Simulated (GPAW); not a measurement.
## Quasiparticle gap of SrMg2Sb2 (P-3m1) in GPAW

Aim: the G0W0 gap of SrMg2Sb2 (P-3m1) on LDA, step by step.

Method: LDA and many-body steps on it, plane waves, in GPAW 26.7.0.

**1. Starting point**

Symmetry: P-3m1, No. 164, trigonal system. Conventional cell: a = 4.700 Å, b = 4.700 Å, c = 7.830 Å, α = 90.00°, β = 90.00°, γ = 120.00°. Nearest to Sr lie 6 Sb at 3.38 Å. Nearest to Mg lie 4 Sb at 2.86 to 2.91 Å. Nearest to Sb lie 4 Mg at 2.86 to 2.91 Å and 3 Sr at 3.38 Å. Farther neighbours are not listed.

The cell and positions come from the Crystallography Open Database and are kept as given unless a step says otherwise. Spin-orbit coupling is left out unless a step names it.

**2. Ground state**

This step: GPAW 26.7.0; DFT, LDA, plane waves, PAW.

The ground-state density comes first.

File run.py:

```python
import json
import numpy as np
from gpaw.mpi import world
from ase import Atoms
from gpaw import GPAW, PW, FermiDirac

atoms = Atoms(['Sr', 'Mg', 'Mg', 'Sb', 'Sb'],
    cell=[[4.7000000000, 0.0000000000, 0.0000000000],
      [-2.3500000000, 4.0703193978, 0.0000000000],
      [0.0000000000, 0.0000000000, 7.8300000000]],
    scaled_positions=[[0.0000000000, 0.0000000000, 0.0000000000],
      [0.3333333333, 0.6666666667, 0.6286000000],
      [0.6666666667, 0.3333333333, 0.3714000000],
      [0.3333333333, 0.6666666667, 0.2571000000],
      [0.6666666667, 0.3333333333, 0.7429000000]],
    pbc=(True, True, True))
calc = GPAW(mode=PW(450),
    xc='LDA',
    kpts={'size': (6, 6, 4), 'gamma': True},
    occupations=FermiDirac(0.001),
    nbands=-8,
    convergence={'density': 1e-6, 'bands': -3},
    maxiter=100,
    txt='gs.txt')
atoms.calc = calc
res = {'energy': atoms.get_potential_energy()}
kpts = calc.get_ibz_k_points()
res['kpts'] = kpts
res['eigenvalues'] = [calc.get_eigenvalues(kpt=k) for k in range(len(kpts))]
res['n_electrons'] = calc.get_number_of_electrons()
calc.write('gs.gpw')

if world.rank == 0:
    with open('result.json', 'w') as f:
        json.dump(res, f, default=lambda x: x.tolist())
```

Started as:

```sh
$ mpirun -n 4 gpaw python run.py
```

Numbers of over 12 decimals in the logs are rounded to 6 here.

The log of the run:

```text
__  _  _
 | _ |_)|_||  |
 |__||  | ||/\| - 26.7.0

Input parameters:
  mode=PW(ecut=450.000000),
  convergence={'density': 1e-06, 'bands': -3},
  kpts=MonkhorstPack(size=(6, 6, 4), gamma=True),
  maxiter=100,
  nbands=-8,
  occupations=Occupations(name='fermi-dirac', width=0.001, fixmagmom=False),
  xc=XC(name='LDA')
  [... matrices ...]
Diagonalizing LCAO Hamiltonian
Converting LCAO to pw mode

              Sb
         Mg

         Sb   Mg

       Sr

Atoms  # Å, Bohr magnetons
|   | symbol |         x |        y |        z |    initial magnetic moments |
| 0 |     Sr |  0.000000 | 0.000000 | 0.000000 | ( 0.0000,  0.0000,  0.0000) |
| 1 |     Mg | -0.000000 | 2.713546 | 4.921938 | ( 0.0000,  0.0000,  0.0000) |
| 2 |     Mg |  2.350000 | 1.356773 | 2.908062 | ( 0.0000,  0.0000,  0.0000) |
| 3 |     Sb | -0.000000 | 2.713546 | 2.013093 | ( 0.0000,  0.0000,  0.0000) |
| 4 |     Sb |  2.350000 | 1.356773 | 5.816907 | ( 0.0000,  0.0000,  0.0000) |

Unit cell  # Å
| periodic |         x |        y |        z |  lengths |     angles |
|      yes |  4.700000 | 0.000000 | 0.000000 | 4.700000 |  90.000000 |
|      yes | -2.350000 | 4.070319 | 0.000000 | 4.700000 |  90.000000 |
|      yes |  0.000000 | 0.000000 | 7.830000 | 7.830000 | 120.000000 |

Number of symmetries: 12
Symmetry operations  # r_c * U_cc + t_c -> r_c
|    | kind |            matrix            |
|  0 |  σ   |  1, 1, 0,  0,-1, 0,  0, 0, 1 |
|  1 |  S6  |  1, 1, 0, -1, 0, 0,  0, 0,-1 |
|  2 |  E   |  1, 0, 0,  0, 1, 0,  0, 0, 1 |
|  3 |  C2  |  1, 0, 0, -1,-1, 0,  0, 0,-1 |
|  4 |  C2  |  0, 1, 0,  1, 0, 0,  0, 0,-1 |
|  5 |  C3  |  0, 1, 0, -1,-1, 0,  0, 0, 1 |
|  6 |  S6  |  0,-1, 0,  1, 1, 0,  0, 0,-1 |
|  7 |  σ   |  0,-1, 0, -1, 0, 0,  0, 0, 1 |
|  8 |  σ   | -1, 0, 0,  1, 1, 0,  0, 0, 1 |
|  9 |  i   | -1, 0, 0,  0,-1, 0,  0, 0,-1 |
| 10 |  C3  | -1,-1, 0,  1, 0, 0,  0, 0, 1 |
| 11 |  C2  | -1,-1, 0,  0, 1, 0,  0, 0,-1 |

BZ-sampling:
  Number of BZ points: 144
  Number of IBZ points: 24

  Monkhorst-Pack size: [6, 6, 4]
  Monkhorst-Pack shift: [0.083333, 0.083333, 0.125]

K-points  # in reciprocal-cell coordinates
|     |                                coordinates |     weight |
|   0 | (  0.00000000,   0.00000000,   0.00000000) | 0.00694444 |
|   1 | (  0.00000000,   0.00000000,   0.25000000) | 0.01388889 |
|   2 | (  0.00000000,   0.00000000,   0.50000000) | 0.00694444 |
|   3 | (  0.16666667,   0.00000000,  -0.25000000) | 0.04166667 |
|   4 | (  0.16666667,   0.00000000,   0.00000000) | 0.04166667 |
|   5 | (  0.16666667,   0.00000000,   0.25000000) | 0.04166667 |
|   6 | (  0.16666667,   0.00000000,   0.50000000) | 0.04166667 |
|   7 | (  0.33333333,  -0.16666667,   0.00000000) | 0.04166667 |
|   8 | (  0.33333333,  -0.16666667,   0.25000000) | 0.08333333 |
|   9 | (  0.33333333,  -0.16666667,   0.50000000) | 0.04166667 |
| ... |                                            |            |
|  23 | (  0.50000000,   0.50000000,   0.50000000) | 0.02083333 |

Plane wave coefficients: 3264
Cutoff: 450.000000 eV

Spin-components: 1 (collinear spins)
Bands:           38
Projectors:      27
Spin-degeneracy: 2
Datatype:        complex128

  Storage: CPU
  Wave functions: 47_234_304 bytes (11_808_576 per core)
  Projectors: 37_290_240 bytes (9_322_560 per core)
  [... matrices ...]
Parallelization:
  kpt:    4
  domain: 1
  band:   1

Density:
  Valence electrons: 60.0
  Components: 1
  Grid points: [24 24 40]
  Charge: 0.0  # |e|

Potential:
  Grid points: [24 24 40]

species:
  Sr:
    name:    Strontium
    Z:       38.0
    valence: 10
    core:    28
    charge:  0.0  # [|e|]
    compensation charges:
      type: gauss
      rc: 0.40  # [Å]
      lmax: 2
    cutoffs:
      filter: 2.39  # [Å]
      core: 1.85  # [Å]
    projectors
    | kind |    occ | energy [eV] | rcut [Å] |
    |   4s |  2.000 |     -40.901 |    1.291 |
    |   5s |  2.000 |      -3.641 |    1.291 |
    |   4p |  6.000 |     -22.864 |    1.291 |
    |    p |        |       4.348 |    1.291 |
    |    d |        |       0.000 |    1.254 |

    Using partial waves for Sr as LCAO basis

  Mg:
    name:    Magnesium
    Z:       12.0
    valence: 10
    core:    2
    charge:  0.0  # [|e|]
    compensation charges:
      type: gauss
      rc: 0.33  # [Å]
      lmax: 2
    cutoffs:
      filter: 1.86  # [Å]
      core: 0.54  # [Å]
    projectors
    | kind |    occ | energy [eV] | rcut [Å] |
    |   2s |  2.000 |     -79.291 |    1.090 |
    |   3s |  2.000 |      -4.782 |    1.090 |
    |   2p |  6.000 |     -46.725 |    1.085 |
    |   3p |  0.000 |      -1.374 |    1.085 |
    |    d |        |       0.000 |    1.037 |

    Using partial waves for Mg as LCAO basis

  Sb:
    name:    Antimony
    Z:       51.0
    valence: 15
    core:    36
    charge:  0.0  # [|e|]
    compensation charges:
      type: gauss
      rc: 0.36  # [Å]
      lmax: 2
    cutoffs:
      filter: 2.23  # [Å]
      core: 2.23  # [Å]
    projectors
    | kind |    occ | energy [eV] | rcut [Å] |
    |   5s |  2.000 |     -13.069 |    1.154 |
    |   5p |  3.000 |      -4.994 |    1.233 |
    |   4d | 10.000 |     -33.564 |    1.196 |
    |    s |        |      14.142 |    1.154 |
    |    p |        |      22.217 |    1.233 |
    |    d |        |      -6.353 |    1.196 |

    Using partial waves for Sb as LCAO basis

Reference energy: -449516.067709  # eV

eigensolver:
  PPCG
  Converge bands: -3
  niter=2

density mixing:
  MSR1-Mixer
  Pratt-step length: 0.05
  Maximum mixing coefficient: 0.75
  Old densities: 10
  SVD Regularization: 0.005
  Good broyden scale: 1.0
  Trust region scale: 1.0
  Backstep threshold: 4.0
  History deletion threshold: 6.0
  Fourier metric: weight=20.0, sigma=0.015

occupation numbers:
  Fermi-Dirac:
    width: 0.0010  # eV

poisson solver:
  ecut: 3600.000000  # eV

xc functional:
  name: None

Initialization done in: 1.534 s

convergence criteria:
- Maximum integral of absolute [dens]ity change: 1e-06 electrons / valence electron
- Maximum [total energy] change in last 3 cyles: 0.0005 eV / valence electron
- Maximum integral of absolute [eigenst]ate change: 4e-08 eV^2 / valence electron
maximum number of iterations: 100

SCF iterations
|iter     |     time |      energy | eigst |  dens |
|iter:   1|  |  -20.249304 | +1.25 |       |
|iter:   2|  |  -20.235337 | +0.51 | -1.31 |
|iter:   3|  |  -20.398144 | +0.03 | -1.35 |
|iter:   4|  |  -19.843067 | +0.18 | -1.54 |
|iter:   5|  |  -19.814766 | -0.61 | -1.89 |
|iter:   6|  |  -19.815452c| -1.11 | -2.33 |
|iter:   7|  |  -19.815500c| -1.36 | -3.02 |
|iter:   8|  |  -19.815504c| -1.57 | -3.80 |
|iter:   9|  |  -19.815504c| -1.80 | -4.43 |
|iter:  10|  |  -19.815504c| -1.97 | -5.10 |
|iter:  11|  |  -19.815504c| -1.79 | -5.68 |
|iter:  12|  |  -19.815504c| -1.91 | -6.47c|
|iter:  13|  |  -19.815504c| -2.03 | -6.88c|
|iter:  14|  |  -19.815504c| -2.31 | -7.51c|
|iter:  15|  |  -19.815504c| -2.56 | -8.08c|
|iter:  16|  |  -19.815504c| -2.73 | -8.55c|
|iter:  17|  |  -19.815504c| -2.95 | -9.34c|
|iter:  18|  |  -19.815504c| -3.11 | -9.71c|
|iter:  19|  |  -19.815504c| -3.35 |-10.23c|
|iter:  20|  |  -19.815504c| -3.55 |-10.57c|
|iter:  21|  |  -19.815504c| -3.71 |-11.23c|
|iter:  22|  |  -19.815504c| -3.84 |-11.58c|
|iter:  23|  |  -19.815504c| -3.97 |-12.31c|
|iter:  24|  |  -19.815504c| -4.09 |-12.69c|
|iter:  25|  |  -19.815504c| -4.21 |-13.28c|
|iter:  26|  |  -19.815504c| -4.31 |-13.47c|
|iter:  27|  |  -19.815504c| -4.42 |-13.74c|
|iter:  28|  |  -19.815504c| -4.52 |-13.91c|
[...]
|iter:  43|  |  -19.815504c| -5.56 |-15.42c|
|iter:  44|  |  -19.815504c| -5.81 |-15.33c|
|iter:  45|  |  -19.815504c| -5.72 |-15.37c|
|iter:  46|  |  -19.815504c| -6.39 |-15.36c|
|iter:  47|  |  -19.815504c| -6.95 |-15.67c|
|iter:  48|  |  -19.815504c| -7.89c|-15.39c|

Converged in 48 steps
SCF loop duration: 55.277 s (1.152 s/step)
Energy contributions relative to reference atoms: (reference = -449516.067709)
  [... matrices ...]
Energy contributions:
  Kinetic:          -4.021982
  Coulomb:           6.473853
  Zero:              0.142301
  External:          0.000000
  Xc:              -22.409676
  Entropy:          -0.000000
  Spinorbit:         0.000000
  ----------------------------
  Free energy:     -19.815504
  Extrapolated:    -19.815504

dipole moment: (-9.202718, -15.939575, -30.662674)  # |e|*Ang

Fermi level: 4.867
Eigenvalues  # (at kpt = [0.000, 0.000, 0.000])
| band index |      eig [eV] | occ [0-2] |
|          0 |       -71.060 |     2.000 |
|        ... |               |           |
|         22 |        -5.255 |     2.000 |
|         23 |        -4.329 |     2.000 |
|         24 |         0.411 |     2.000 |
|         25 |         3.261 |     2.000 |
|         26 |         3.261 |     2.000 |
|         27 |         4.233 |     2.000 |
|         28 |         4.234 |     2.000 |
|         29 |         4.234 |     2.000 |
|         30 |         5.769 |     0.000 |
|         31 |         5.822 |     0.000 |
|         32 |         6.658 |     0.000 |
|         33 |         7.124 |     0.000 |
|         34 |         7.124 |     0.000 |
|         35 |         7.583 |     0.000 |
|         36 |         8.201 |     0.000 |
|         37 |         8.201 |     0.000 |

Gap: 0.945 eV
Transition (v -> c):
  (s=0, k=0, n=29, [0.00, 0.00, 0.00]) -> (s=0, k=21, n=30, [0.50, 0.50, 0.00])
Direct/indirect transitions are different
Direct gap: 1.535 eV
Transition at: (s=0, k=0, n=29, [0.00, 0.00, 0.00])
# Writing to gs.gpw (mode='')
  [... matrices ...]
```

Elapsed: 59 s, on 4 MPI ranks of Arm Neoverse V1, shared host; peak memory 0.83 GiB; 3.9 min of CPU time.

Numbers from this step:

```yaml
total_energy: -19.82 eV
gap: 0.9446 eV
k_of_the_valence_top: 0, 0, 0
k_of_the_conduction_bottom: 0.5, 0.5, 0
least_direct_gap: 1.535 eV
```

The gap is indirect, with the least direct gap 0.59 eV higher.

**3. Empty states on the mesh, 3×3×2 mesh, 253 bands**

The sums over transitions need many empty states on a uniform mesh; this step solves for them.

File run.py:

```python
import json
import numpy as np
from gpaw.mpi import world
from gpaw import GPAW

calc = GPAW('gs.gpw').fixed_density(kpts={'size': (3, 3, 2), 'gamma': True},
    parallel={'domain': 1, 'band': 1},
    txt='nscf.txt')
calc.diagonalize_full_hamiltonian(nbands=253)
calc.write('full.gpw', mode='all')
res = {}
kpts = calc.get_ibz_k_points()
res['kpts'] = kpts
res['eigenvalues'] = [calc.get_eigenvalues(kpt=k) for k in range(len(kpts))]
res['n_electrons'] = calc.get_number_of_electrons()

if world.rank == 0:
    with open('result.json', 'w') as f:
        json.dump(res, f, default=lambda x: x.tolist())
```

Started as:

```sh
$ mpirun -n 4 gpaw python run.py
```

The log of the run:

```text
Diagonalizing LCAO Hamiltonian
Converting LCAO to pw mode
convergence criteria:
- Maximum integral of absolute [eigenst]ate change: 4e-08 eV^2 / valence electron
maximum number of iterations: 100

SCF iterations
|iter     |     time |      energy | eigst |  dens |
|iter:   1|  |             | +1.30 |       |
|iter:   2|  |             | +0.64 |       |
|iter:   3|  |             | +0.18 |       |
[...]
|iter:  48|  |             | -5.37 |       |
|iter:  49|  |             | -5.41 |       |
[... further lines of this kind ...]
|iter:  72|  |             | -7.61c|       |
SCF steps: 72
  __  _  _
 | _ |_)|_||  |
 |__||  | ||/\| - 26.7.0

Input parameters:
  mode=PW(ecut=450.000000),
  convergence={'density': 1e-06, 'bands': -3},
  gpts=array([24, 24, 40]),
  kpts=MonkhorstPack(size=(3, 3, 2), gamma=True),
  maxiter=100,
  nbands=38,
  occupations=Occupations(name='fermi-dirac', width=0.001, fixmagmom=False),
  parallel={'domain': 1, 'band': 1},
  xc=XC(name='LDA')
Matrix size: 3237x3237
# Writing to full.gpw (mode='all')
  [... matrices ...]

timing:  # [seconds]
  Total: 59.148  # ━━━━━━━━━━━━━━━━━━━━━━━━━━━━━━━━━━━━━━━━━━━━━━━━━━━━━━━━━━
```

Wall time 83 s (4 MPI ranks); peak memory 3.5 GiB.

This step gave:

| Quantity | Value |
| --- | --- |
| gap | 1.225 eV |
| k of the valence top | 0, 0, 0 |
| k of the conduction bottom | 0.3333, 0, 0 |
| least direct gap | 1.535 eV |
| k points computed | 6 |
| lowest point of the top converged band, above the valence top | 65.5748 eV |

On this mesh the gap is 1.225 eV. The earlier step found 0.945 eV, so this mesh misses an edge.

**4. Screening and self-energy, 3×3×2 mesh, 113 bands, screening to 48 eV**

G0W0 replaces the xc potential by the self-energy, built once from these orbitals. Only a window of levels is corrected, while the sums run over the empty bands that the input names.

This step: G0W0 on LDA, plane waves, PAW.

File run.py:

```python
import json
import numpy as np
from gpaw.mpi import world
from gpaw.response.g0w0 import G0W0

gw = G0W0('full.gpw',
    filename='gw',
    kpts=[0, 2],
    bands=(28, 32),
    ecut=48,
    nbands=113,
    integrate_gamma='WS',
    ppa=True)
gw.calculate()
res = {mode: {k: v for k, v in r.items() if k != 'sigma_eskwn'}
       for mode, r in gw.all_results.items()}

if world.rank == 0:
    with open('result.json', 'w') as f:
        json.dump(res, f, default=lambda x: x.tolist())
```

Started as:

```sh
$ mpirun -n 4 gpaw python run.py
```

The log of the run:

```text
Using integrator: PointIntegrator
FrequencyGridDescriptor(from 0.000+0.000j to 0.000+27.211j eV, 2 points)
Nonperiodic BCs:  [False False False]
Using integrator: PointIntegrator
FrequencyGridDescriptor(from 0.000+0.000j to 0.000+27.211j eV, 2 points)
Nonperiodic BCs:  [False False False]
  ___  _ _ _
 |   || | | |
 | | || | | |
 |__ ||_____|
 |___|

BZ k-points: Symmetries present (total): 12

  [... matrices ...]
18 k-points: 3 x 3 x 2 Monkhorst-Pack grid + [0.000000,0.000000,1/4]
6 k-points in the irreducible part of the Brillouin zone
       k-points in crystal coordinates                weights
   0:     0.00000000    0.00000000    0.00000000          1/18
   1:     0.00000000    0.00000000    0.50000000          1/18
   2:     0.33333333    0.00000000    0.00000000          6/18
   3:     0.33333333    0.00000000    0.50000000          6/18
   4:     0.33333333    0.33333333    0.00000000          2/18
   5:     0.33333333    0.33333333    0.50000000          2/18

Distributing spins, k-points and bands (1 x 2 x 4) over 4 processes
Number of blocks: 1

Quasi particle states:
k-points (IBZ indices): [0, 2]
Band range: (28, 32)
  [... matrices ...]
Computational parameters:
Plane wave cut-off: 48 eV
Number of bands: 113
Coulomb cutoff: None
Broadening: 0.1 eV

fxc modes: GW
Kernel: RPA
Using Godby-Needs plasmon-pole approximation:
  Fitting energy: i*E0, E0 = 1.000 Hartree
Summing all q:

Calculating screened Coulomb potential
No Coulomb truncation
FrequencyGridDescriptor(from 0.000+0.000j to 0.000+27.211j eV, 2 points)
Removing empty qpoint cache files...

Calculating chi0 body with:
    Ground state adapter containing:
    Number of spins: 1
    Number of kpoints: 18
    Number of irreducible kpoints: 6
    Number of completely occupied states: 30
    Number of partially occupied states: 30
    Occupied states memory: 10.546875 M / cpu

    Linear response parametrization:
    q_c: [0.0, 0.0, 0.0]
    Number of frequency points: 2
    Planewave cutoff: 48.0
    Number of bands: 113
    Number of planewaves: 111
    Broadening (eta): 1e-06
    comm.size: 4
    kncomm.size: 4
    blockcomm.size: 1

    Memory estimate of potentially large arrays:
        chi0_wGG: 0.376007 M / cpu
Integrating chi0 body.

Symmetries of q_c:
    Direct symmetries (Uq -> q): 12
    Indirect symmetries (TUq -> q): 0
In total 12 allowed symmetries.

  [... matrices ...]
6 groups of equivalent kpoints. 66.666667% reduction.

Integral kind: response function
Integrating chi0 head and wings.

Symmetries of q_c:
    Direct symmetries (Uq -> q): 12
    Indirect symmetries (TUq -> q): 0
In total 12 allowed symmetries.

  [... matrices ...]
6 groups of equivalent kpoints. 66.666667% reduction.

Integral kind: response function wings

Calculating chi0 body with:
    Ground state adapter containing:
    Number of spins: 1
    Number of kpoints: 18
    Number of irreducible kpoints: 6
    Number of completely occupied states: 30
    Number of partially occupied states: 30
    Occupied states memory: 10.546875 M / cpu

[... the further q-points ...]

Results:
f:      Occupation numbers
eps:     KS-eigenvalues [eV]
vxc:     KS vxc [eV]
exx:     Exact exchange [eV]
sigma:   Self-energies [eV]
dsigma:  Self-energy derivatives
Z:       Renormalization factors
qp:      QP-energies [eV]

k-point 0 (0): (0.000, 0.000, 0.000)                GW
band       f     eps     vxc     exx   sigma  dsigma       Z      qp
                                                                   GW
  28   1.000   4.234 -12.843 -14.151   1.421  -0.272   0.786   4.323
  29   1.000   4.234 -12.843 -14.151   1.421  -0.272   0.786   4.323
  30   0.000   5.769 -10.773  -6.592  -3.324  -0.265   0.790   6.446
  31   0.000   5.822 -11.877  -7.437  -3.296  -0.256   0.796   6.733

k-point 1 (2): (0.333, 0.000, 0.000)                GW
band       f     eps     vxc     exx   sigma  dsigma       Z      qp
                                                                   GW
  28   1.000   3.240 -11.894 -13.218   1.361  -0.282   0.780   3.269
  29   1.000   3.420 -12.240 -13.706   1.498  -0.282   0.780   3.445
  30   0.000   5.459  -9.460  -5.395  -3.392  -0.260   0.794   5.993
  31   0.000   6.846 -10.739  -6.257  -3.546  -0.263   0.792   7.587
```

Elapsed: 25 s, on 4 MPI ranks; peak memory 1.5 GiB; 99 s of CPU time.

Numbers from this step:

| Item | Value |
| --- | --- |
| G0W0 gap on the points computed | 1.670 eV |
| least direct G0W0 gap on the computed points | 2.123 eV |
| Z at the valence top | 0.7860 |
| Z at the conduction bottom | 0.7940 |
| starting gap on the mesh | 1.225 eV |
| k of the valence top | 0, 0, 0 |
| k of the conduction bottom | 0.3333, 0, 0 |

The gap on the mesh goes from 1.22 eV to 1.67 eV, a correction of +0.45 eV. The start differs from the 0.94 eV found before because the two sample other k points.

Limits: finite bands, cutoff and mesh; no spin-orbit coupling; coarse k mesh. v1 is the top filled band, c1 the lowest empty one. The levels before and after the correction (eV, zero at the valence-band top of each column):

```csv
,conduction bottom,valence top
Kohn-Sham,1.22,0.00
G0W0,1.67,0.00
```

```csv
,level,energy (eV)
Kohn-Sham,Γ v2-v1,0.000
Kohn-Sham,Γ c1,1.535
Kohn-Sham,Γ c2,1.588
Kohn-Sham,(0.333 0 0) v2,-0.994
Kohn-Sham,(0.333 0 0) v1,-0.814
Kohn-Sham,(0.333 0 0) c1,1.225
Kohn-Sham,(0.333 0 0) c2,2.612
G0W0,Γ v2-v1,0.000
G0W0,Γ c1,2.123
G0W0,Γ c2,2.410
G0W0,(0.333 0 0) v2,-1.054
G0W0,(0.333 0 0) v1,-0.878
G0W0,(0.333 0 0) c1,1.670
G0W0,(0.333 0 0) c2,3.264
```

**5. Where the time went**

Times are wall times on 4 MPI ranks of Arm Neoverse V1, shared host, good to a factor of about two.

```csv
step,time,share,memory (GiB)
ground state,59 s,35 %,0.83
empty states on the mesh,83 s,50 %,3.5
screening and self-energy,25 s,15 %,1.5
```

**6. Summary of results**

| Item | Value |
| --- | --- |
| LDA gap | 0.94 eV, indirect |
| G0W0 gap on the mesh | 1.67 eV |
| G0W0 gap over the zone (rigid shift) | 1.39 eV |
| GW settings | 3×3×2 mesh, 113 bands, screening to 48 eV, Godby-Needs plasmon pole |
| known limits | not at the basis limit; no spin-orbit coupling; coarse k mesh |

What this shows: G0W0 moves the gap on the mesh from 1.22 eV to 1.67 eV (+0.45 eV), with Z of 0.79 and 0.79 at the edges. The mesh misses the band edges by 0.28 eV in all; a rigid shift gives 1.39 eV for the zone. Only 2 of the mesh's irreducible points were corrected, so a valley elsewhere could overtake. Bands and cutoff are finite, so the gap is not at the basis limit. The miss can reach some tenths of an eV and take either sign; the mesh is an error of its own. These stock PAW sets were not made for GW. In the G0W0 run levels were corrected at 2 k points alone, so a gap called «on the mesh» is the least over those, and an edge elsewhere would be missed. A denser mesh or path gives a starting gap of 0.94 eV: the GW mesh misses a band edge, so its gaps are not the fundamental one. The 3×3×2 mesh is coarse for this cell, which bears on the long-range parts of exchange and screening. The many-body steps are scalar-relativistic: spin-orbit coupling is not in them.

[Paths, hosts, dates, memory and timing lines, banners, echoed tables and standing remarks are left out of the program output.]

[Logs are printed without paths, hosts, clocks, repeated set-up lines and the standing remarks that a program may print on its own settings, such as how far it seeks lower states.]

[Runs of the session that timed out or met a known fault of the program may be left out.]

[Hosts, paths, dates, database ids (printed as entryN), source tags and the programs' standing remarks are cut or masked in the printed files.]
